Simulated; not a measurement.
## SiC (Moissanite 3C, F-43m): stress along the axis against strain, fitted and tested on a withheld row

System: SiC (Moissanite 3C, F-43m), 1 C and 1 Si in the cell. From the study “SiC (Moissanite 3C, F-43m) under uniaxial strain along [001]”.

Method: DFT PBE, scalar-relativistic, plane waves, PAW; PAW set soft_1. Settings shared by all rows: cutoff 420 eV. Only the zone centre was solved, so an instability at another wavevector cannot show here.

Stress is positive in compression; energies are extrapolated to zero smearing, and E0 is that at rest; the edges not held and the atoms are relaxed in each cell.

The table, with one value held back:

| strain (%) | stress along the axis (GPa) |
| --- | --- |
| -4 | 11.88 |
| -3 | ? |
| -2 | 6.18 |
| -1 | 3.15 |
| 0 | 0.00 |
| 1 | -3.25 |
| 2 | -6.59 |
| 3 | -10.00 |
| 4 | -13.48 |

Q: Fit the rows given and predict the stress along the axis at strain = -3 %.

**Law.** Hooke's law makes the stress proportional to the strain at first, and higher-order elasticity bends the line, so a cubic is fitted; stress is positive in compression. In symbols, σ = c0 + c1 x + c2 x² + c3 x³, x in %, with stress along the axis in GPa.

**Fit.** Least squares on 8 rows gives c0 = -0.0017658, c1 = -3.2004, c2 = -0.049923 and c3 = 0.0019032.

| strain (%) | computed | fit | computed − fit |
| --- | --- | --- | --- |
| -4 | 11.88 | 11.879 | 0.001 |
| -2 | 6.18 | 6.184 | -0.004 |
| -1 | 3.15 | 3.147 | 0.003 |
| 0 | 0.00 | -0.002 | 0.002 |
| 1 | -3.25 | -3.250 | 0.000 |
| 2 | -6.59 | -6.587 | -0.003 |
| 3 | -10.00 | -10.001 | 0.001 |
| 4 | -13.48 | -13.480 | 0.000 |

The slope at zero strain gives a Young’s modulus of −100 c1 = 320 GPa along [001].

**Prediction.** At strain = -3 % the law predicts 9.099 GPa. The computed value is 9.10 GPa, within one unit of its last digit of the prediction. The row lies between fitted rows, so this is an interpolation. The miss is of the size of the rounding of the printed values.

Measured cost of this study's runs, whether or not they are used above (PBE, SiC, 2 atoms, cutoff 420 eV), all on 4 threads of Arm Neoverse V2, shared host:

| run | k-mesh | runs | wall time |
| --- | --- | --- | --- |
| cell relaxation | 10×10×10 | 1 | 1.9 s |
| cell relaxation | 12×12×12 | 9 | 0.94 to 4.7 s each |
| DFPT phonons | 12×12×12 | 9 | 8.6 to 27 s each |

[Hosts, paths, dates, database ids (printed as entryN), source tags and the programs' standing remarks are cut or masked in the printed files.]
